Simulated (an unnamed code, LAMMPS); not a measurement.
# Gaps and forces of glassy Na2MgSi3O8 (182 atoms) up the ladder of functionals

Wanted: a ladder of functionals for glassy Na2MgSi3O8 (182 atoms) at one geometry.

Method: Kohn-Sham DFT, PBE, PAW (set soft_2), plane waves, in the unnamed code.

**What experiment says.** The average number of oxygens around magnesium in melt-quenched Na2MgSi3O8 glass was derived from the proportions of four- and six-coordinated Mg seen by ultrahigh-field 25Mg NMR at room temperature (“Evidence for Mixed Mg Coordination Environments in Silicate Glasses: Results from 25Mg NMR Spectroscopy at 35.2 T”, 2023, PMC10726351): number of O about Mg 4.5.

### 1. The structure

The cell holds 182 atoms: 13 Mg, 26 Na, 104 O and 39 Si. Its edges and angles: a = 13.325 Å, b = 13.325 Å, c = 13.325 Å, α = 90.0°, β = 90.0°, γ = 90.0°. 182 atoms (13 Mg, 26 Na, 104 O, 39 Si) placed at random at 2.58 g/cm³, melted at 4500 K for 20 ps at fixed volume with the Morse and Coulomb pair potential with partial charges (Pedone, Malavasi, Menziani, Cormack and Segre, J. Phys. Chem. B 110, 11780 (2006)). Quenched from 4500 K to 300 K at 20 K/ps and fixed volume, held 5 ps.

Before any run, some limits are plain. The quench rate of 20 K/ps is many orders above laboratory rates, so the cell is likely richer in defects and strain than a real sample. The starting topology of bonds comes from the classical model, and needn't be the one that DFT or experiment would give. Sampling is at Γ alone, for a cell whose shortest periodic width is 13 Å.

### 2. How the cell was made

A classical potential supplies the starting structure, since it reaches far longer times than DFT.

This step: classical MD, Morse and Coulomb pair potential with partial charges (Pedone, Malavasi, Menziani, Cormack and Segre, J. Phys. Chem. B 110, 11780 (2006)) (LAMMPS 22 Jul 2025 - Update 4).

in.lmp

```
# melt-quench of Mg13Na26O104Si39
units metal
atom_style charge
boundary p p p
region box block 0 13.3247 0 13.3247 0 13.3247
create_box 4 box
mass 1 24.3050   # Mg
mass 2 22.9898   # Na
mass 3 15.9990   # O
mass 4 28.0850   # Si
create_atoms 1 random 13 3399 NULL overlap 1.5 maxtry 2000
create_atoms 2 random 26 3406 NULL overlap 1.5 maxtry 2000
create_atoms 3 random 104 3413 NULL overlap 1.5 maxtry 2000
create_atoms 4 random 39 3420 NULL overlap 1.5 maxtry 2000
pair_style hybrid/overlay pedone 5.5 coul/long 8.0
pair_coeff * * coul/long
pair_coeff 1 3 pedone 0.038908 2.281000 2.586153 5   # Mg-O
pair_coeff 2 3 pedone 0.023363 1.763867 3.006315 5   # Na-O
pair_coeff 3 3 pedone 0.042395 1.379316 3.618701 22   # O-O
pair_coeff 3 4 pedone 0.340554 2.006700 2.100000 1   # Si-O
set type 1 charge 1.2
set type 2 charge 0.6
set type 3 charge -1.2
set type 4 charge 2.4
kspace_style pppm 1.0e-4
neigh_modify delay 0 every 1 check yes
thermo_style custom step time temp pe press density
thermo_modify norm yes
timestep 0.002
thermo 100
min_style cg
minimize 1e-4 1e-4 200 2000
reset_timestep 0
velocity all create 4500 3400 mom yes dist gaussian
# [... 11 lines left out ...]
fix md all nvt temp 4500 300 0.2
run 105000 post no
unfix md
thermo 1250
fix md all nvt temp 300 300 0.2
run 2500 post no
unfix md
write_dump all custom glass.dump id type xs ys zs modify sort id
```

Run with:

```bash
$ lmp -in in.lmp -log none -nocite
```

Numbers of over 12 decimals in the logs are rounded to 6 here.

The log of the run:

```text
LAMMPS (22 Jul 2025 - Update 4)
Created orthogonal box = (0 0 0) to (13.3247 13.3247 13.3247)
Created 13 atoms
Created 26 atoms
Created 104 atoms
Created 39 atoms
PPPM initialization ...
  G vector (1/distance) = 0.3844652
  grid = 15 15 15
  estimated relative force accuracy = 4.7766749e-05
   Step          Time           Temp          PotEng         Press         Density
         0   0              0             -1.755546       632526.56      2.578025
        99   0.198          0             -13.237299     -3898.8629      2.578025
Minimization stats:
  Stopping criterion = energy tolerance
  Energy initial, next-to-last, final =
     -1.75554604605935  -13.2360920633682  -13.2372988484168
  Force two-norm initial, final = 385.43435 3.8263349
  Iterations, force evaluations = 99 119
   Step          Time           Temp          PotEng         Press         Density
[... 7 lines left out ...]
      3332   6.664          4578.5658     -12.666323      62297.441      2.578025
      4998   9.996          4595.8801     -12.68269       73649.992      2.578025
      6664   13.328         4763.6926     -12.651698      87726.256      2.578025
      8330   16.66          4656.3119     -12.715362      87523.414      2.578025
      9996   19.992         4429.7545     -12.616102      56881.484      2.578025
[... 1 line left out ...]
   Step          Time           Temp          PotEng         Press         Density
[... 12 lines left out ...]
   Step          Time           Temp          PotEng         Press         Density
    116000   232            285.03994     -13.357926     -3076.4225      2.578025
    116250   232.5          275.94248     -13.348161     -1776.4176      2.578025
    117500   235            297.29531     -13.349015     -6631.9789      2.578025
    118500   237            321.3339      -13.350893     -7338.0391      2.578025
```

### 3. Plane-wave single point

The first run fixes the reference, at a cutoff of 420 eV.

input.yaml

```yaml
crystal:
  lattice:
    - [13.3247, 0.0, 0.0]
    - [0.0, 13.3247, 0.0]
    - [0.0, 0.0, 13.3247]
  atoms:
    - { symbol: Mg, position: [0.54654, 0.84555, 0.08918] }
    - { symbol: Mg, position: [0.43884, 0.88083, 0.51523] }
    - { symbol: Mg, position: [0.45212, 0.38206, 0.85709] }
    - { symbol: Mg, position: [0.52868, 0.30648, 0.03246] }
    - { symbol: Mg, position: [0.96913, 0.04199, 0.2021] }
    - { symbol: Mg, position: [0.1879, 0.56167, 0.08766] }
    - { symbol: Mg, position: [0.49889, 0.5023, 0.13055] }
    - { symbol: Mg, position: [0.42983, 0.79558, 0.27312] }
    - { symbol: Mg, position: [0.08641, 0.18972, 0.85143] }
    - { symbol: Mg, position: [0.04804, 0.0935, 0.47599] }
    - { symbol: Mg, position: [0.14252, 0.2884, 0.35104] }
    - { symbol: Mg, position: [0.83318, 0.11238, 0.43792] }
    - { symbol: Mg, position: [0.58925, 0.56439, 0.96152] }
    - { symbol: Na, position: [0.92091, 0.79133, 0.2037] }
    - { symbol: Na, position: [0.35766, 0.24713, 0.16572] }
    - { symbol: Na, position: [0.18718, 0.4694, 0.60749] }
    - { symbol: Na, position: [0.23171, 0.12598, 0.60674] }
    - { symbol: Na, position: [0.88586, 0.69752, 0.87352] }
    - { symbol: Na, position: [0.69232, 0.91998, 0.2707] }
    - { symbol: Na, position: [0.96338, 0.92714, 0.40303] }
    - { symbol: Na, position: [0.76214, 0.69413, 0.0318] }
    - { symbol: Na, position: [0.93204, 0.26512, 0.29743] }
    - { symbol: Na, position: [0.17636, 0.65133, 0.2844] }
    - { symbol: Na, position: [0.92749, 0.46965, 0.69543] }
    - { symbol: Na, position: [0.44569, 0.30604, 0.38075] }
    - { symbol: Na, position: [0.70082, 0.8545, 0.57789] }
    - { symbol: Na, position: [0.56572, 0.47338, 0.3869] }
    - { symbol: Na, position: [0.48041, 0.16632, 0.87957] }
    - { symbol: Na, position: [0.29218, 0.33793, 0.49774] }
    - { symbol: Na, position: [0.97835, 0.98897, 0.95709] }
    - { symbol: Na, position: [0.78818, 0.1932, 0.6341] }
    - { symbol: Na, position: [0.1819, 0.41257, 0.80243] }
    [... 144 atom lines left out ...]
    - { symbol: Si, position: [0.5153, 0.96144, 0.73529] }
    - { symbol: Si, position: [0.9111, 0.96102, 0.66263] }
    - { symbol: Si, position: [0.73007, 0.02483, 0.81953] }
    - { symbol: Si, position: [0.04424, 0.27035, 0.64584] }
    - { symbol: Si, position: [0.72374, 0.25344, 0.87377] }
    - { symbol: Si, position: [0.2888, 0.85226, 0.11347] }
kpoints:
  mp_grid: { grid: [1, 1, 1] }
hamiltonian:
  xc: pbe
scf:
  occupations: { method: fermi_dirac, width: 0.05 }
output:
  forces: true
  stress: true
  populations: true
  dos:
    method: { smearing: { sigma: 0.08 } }
    de: 0.1
    projected: { site_lists: { Mg: [Mg], Na: [Na], O: [O], Si: [Si] } }
  eigenvalues: true
  write_density: true
  write_potential: true
  volumetric_format: npy
```

Run with:

```bash
$ dft run input.yaml --threads 5 --pin off --max-ram 81920MiB --backend cuda --events-out ev --progress --plain --runs-dir out
```

The log of the run:

```text
Engine: dft, x86_64-unknown-linux-gnu
Pseudopotentials: kind: paw
Pseudopotential: Mg, paw, valence charge 10, recommended cutoff 420 eV (normal), Mg.paw
Pseudopotential: Na, paw, valence charge 9, recommended cutoff 420 eV (normal), Na.paw
Pseudopotential: O, paw, valence charge 6, recommended cutoff 420 eV (normal), O.paw
Pseudopotential: Si, paw, valence charge 4, recommended cutoff 420 eV (normal), Si.paw
[... 5 lines on functional and potentials left out ...]
device memory: the entry about to start is reckoned to put 6.9 GiB on a device that reports 78.0 GiB free
GPU FFT provider: cuFFT
GPU libraries: cuBLAS 13.8.2, cuFFT 12.4.0, cuSOLVER 12.3.4
Crystal: 182 atoms, lattice volume = 2365.769 Å³
Basis set: ecut = 420 eV, 46297 PW (Γ), exchange–correlation on 180×180×180 points (8 copies of the dense FFT grid, shifted against one another)
Bands: 754, of which v1, the nominal top of the filled ones, is band 572 counted from 1 (571 counted from 0)
Symmetry: 1 space group operations
Space group: P1 (ITA 1), of the structure as read, at distance tolerance 1.3e-4 Å
k-points: 1
[... 9 lines on functional and potentials left out ...]
Initial density: superposition of atomic densities (neutral atoms: chi_scale 0, normalization atom), corrected by the library's trained network
Initial wavefunctions: pseudopotential atomic-orbital guess
GPU buffer pool allocated for 729000 grid points (all kernels)
GPU transforms: local potential and band sums: pruned to the plane-wave sphere, on 90×90×90
Functional: x = pbe(κ = 0.804, μ = 0.219515), c = pbe(β = 0.066725)
SCF iter   1: F=—  HF=-147646.877585 eV  |F-HF|=—  |Δ(HF+E_count)|=         —  Δρ=2.27e-3  dr2=2.72e-1  ethr=1.77e-3  ⟨swp⟩=6.0  Hψ=3142  notcnv=0  defer=62
preconditioner: auto → Resta (q_TF=auto, 2.417 Å⁻¹)  ε∞=2.8  [insulator: Δε(μ)=2.251 eV  Ē_g=17.863 eV  σ=0.050 eV  W_gap=1.00  n_scr=586 (ndim 8)  ℏωp=24.0 eV  f_vac=0.133  D(μ)=0.00/eV (n_scr^D=0)  ε∞_Penn≈2.8]
SCF iter   2: F=—  HF=-147646.819701 eV  |F-HF|=—  |Δ(HF+E_count)|=   5.79e-2  Δρ=1.30e-3  dr2=6.95e-2  ethr=2.37e-5  ⟨swp⟩=2.0  Hψ=1364  notcnv=0  defer=161
SCF iter   3: F=—  HF=-147646.815737 eV  |F-HF|=—  |Δ(HF+E_count)|=   3.96e-3  Δρ=6.50e-4  dr2=1.87e-2  ethr=6.08e-6  ⟨swp⟩=2.0  Hψ=937  notcnv=0  defer=161
SCF iter   4: F=—  HF=-147646.809681 eV  |F-HF|=—  |Δ(HF+E_count)|=   6.06e-3  Δρ=2.32e-4  dr2=1.63e-3  ethr=1.63e-6  ⟨swp⟩=2.0  Hψ=1056  notcnv=0  defer=161
SCF iter   5: F=—  HF=-147646.810003 eV  |F-HF|=—  |Δ(HF+E_count)|=   3.22e-4  Δρ=1.71e-4  dr2=5.80e-4  ethr=1.43e-7  ⟨swp⟩=2.0  Hψ=1334  notcnv=0  defer=172
SCF iter   6: F=—  HF=-147646.809946 eV  |F-HF|=—  |Δ(HF+E_count)|=   5.66e-5  Δρ=4.27e-5  dr2=4.73e-5  ethr=5.07e-8  ⟨swp⟩=2.0  Hψ=966  notcnv=0  defer=172
SCF iter   7: F=—  HF=-147646.814237 eV  |F-HF|=—  |Δ(HF+E_count)|=   4.29e-3  Δρ=1.95e-5  dr2=1.01e-5  ethr=4.14e-9  ⟨swp⟩=2.0  Hψ=1154  notcnv=0  defer=172
SCF iter   8: F=—  HF=-147646.814245 eV  |F-HF|=—  |Δ(HF+E_count)|=   8.02e-6  Δρ=1.28e-5  dr2=3.57e-6  ethr=8.85e-10  ⟨swp⟩=2.0  Hψ=1073  notcnv=0  defer=172
SCF iter   9: F=—  HF=-147646.814246 eV  |F-HF|=—  |Δ(HF+E_count)|=   8.76e-7  Δρ=3.87e-6  dr2=3.92e-7  ethr=3.12e-10  ⟨swp⟩=2.0  Hψ=1073  notcnv=0  defer=172
SCF iter  10: F=-147646.814247 eV  HF=-147646.814247 eV  |F-HF|=2.12e-8  |Δ(HF+E_count)|=   2.98e-7  Δρ=1.91e-6  dr2=8.91e-8  ethr=8.74e-12  ⟨swp⟩=20.0  Hψ=7275  notcnv=0
SCF 1 converged in 10 iterations: F = -147646.814247 eV  dr2 = 8.91e-8
  greatest PAW one-centre occupation: 1.000 electrons in one spin orbital (limit 2), on the Mg atom at site 8 (counted from 0), in its partial waves of l = 0
SCF converged after 10 iterations
Free energy (F): -147646.814247 eV
Harris-Foulkes:  -147646.814247 eV  (|F-HF|=2.12e-8)
Internal energy: -147646.814247 eV  (E = F + TS)
E sigma→0 (E₀):  -147646.814247 eV
Entropy (-TS):   -0.000000 eV (-0.000 meV/atom)
Fermi energy:    6.196098 eV
--- Per-component energies (eV) ---
  E_band       = -12466.978575
  E_kinetic    = 24493.542434
  E_local      = -105621.119191  (includes V_loc(G=0)·N_el)
  E_nonlocal   = 10188.012006
  E_hartree    = 38678.786228
  E_xc         = -11345.626420
  E_vxc        = -13574.417556  (∫ρ·V_xc dr)
  E_paw        = -47172.167015  (= ΣΔE_a)
  E_vpaw       = -5310.822797  (= ΣTr[D̂ρ^β])
  E_aug_tail   = 0.264320  (compensation charges beyond the density's cutoff)
  E_ewald      = -56868.506609
  E_smearing   = -0.000000  (= −TS)
  E_closure    = -0.000000  (closes the sum)
  Σ components = -147646.814247   (vs F -147646.814247, Δ=0.00e0)
--- Forces (eV/Å), atoms counted from 1 ---
  atom   1  Mg     0.79452757    -0.24028120     0.75417216
  atom   2  Mg    -1.00373837     0.33644103    -0.30606494
  atom   3  Mg    -0.20041928     0.53820205    -0.84817289
  atom   4  Mg     0.96572176    -0.60815759     1.94951836
  atom   5  Mg     0.90773273    -0.61146821    -0.01396265
  atom   6  Mg     0.20341014    -0.24044721     0.05766145
  atom   7  Mg     0.19384079     0.62492414     2.19508291
  atom   8  Mg     0.41724040    -1.05437026     1.38871176
  atom   9  Mg    -0.58511324    -0.07892995     0.09677706
  atom  10  Mg     0.71514871    -1.25476867     0.44111468
  atom  11  Mg     0.44833879     1.97186389    -0.67401153
  atom  12  Mg     0.68616844    -0.32880519    -0.28147465
  atom  13  Mg     0.77341833     0.50260983    -1.88296384
  atom  14  Na    -0.11534442    -0.15849395     0.40019332
[...]
atom 181  Si    -2.00108723     0.44145800     0.46821269
  atom 182  Si    -2.05633535     2.35905743    -0.22393661
  max |Σ_I F_I| component: 2.21e-4 eV/Å
--- Stress (GPa, compression-positive) ---
        5.066624      -0.933892       0.094398
       -0.933893       4.481007       0.078778
        0.094398       0.078778       5.273991
  P = ⅓ Tr σ = 4.9405 GPa (49.405 kbar)
--- Band table (eV) ---
  k-point 0: bands = ["-70.3444", "-70.2380", "-70.2362", "-70.1113", [... 738 levels ...], "14.5950", "14.6288", "14.6506", "14.6590", "14.6995", "14.7108", "14.7319", "14.7824", "14.7985", "14.8214", "14.8423", "14.8432"]
--- Löwdin populations: 182 sites ---
  site symbol       q [e]
     0     Mg      8.3846
     1     Mg      8.3644
     2     Mg      8.4069
[...]
181     Si      2.2881
  spilling = 0.009937 (of n_electrons = 1144.000000)
```

Wall time 3.5 s (1 × NVIDIA H100 80GB HBM3 with 5 threads of AMD EPYC 7R13 (Zen 3), shared host); peak memory 1.4 GiB.

That memory is the host's; the program planned up to 6.9 GiB on the GPU.

The run gave:

```yaml
free_energy: -147646.8142 eV
free_energy_per_atom: -811.2462 eV/atom
scf_cycles: 10
pressure: 4.941 GPa
r_m_s_force_component: 1.305 eV/Å
longest_force: 6.594 eV/Å
fermi_energy: 6.196 eV
spacing_of_highest_filled_and_lowest_empty_level: 1.777 eV
spilling_of_the_projection: 0.009937
```

The r.m.s. force component of 1.3 eV/Å and the pressure of 4.9 GPa set the scale for the differences below.

(Part 1 of 4 ends here.)

[Logs are printed without paths, hosts, clocks, repeated set-up lines and the standing remarks that a program may print on its own settings, such as how far it seeks lower states.]

[Hosts, paths, dates, database ids (printed as entryN), source tags and the programs' standing remarks are cut or masked in the printed files.]
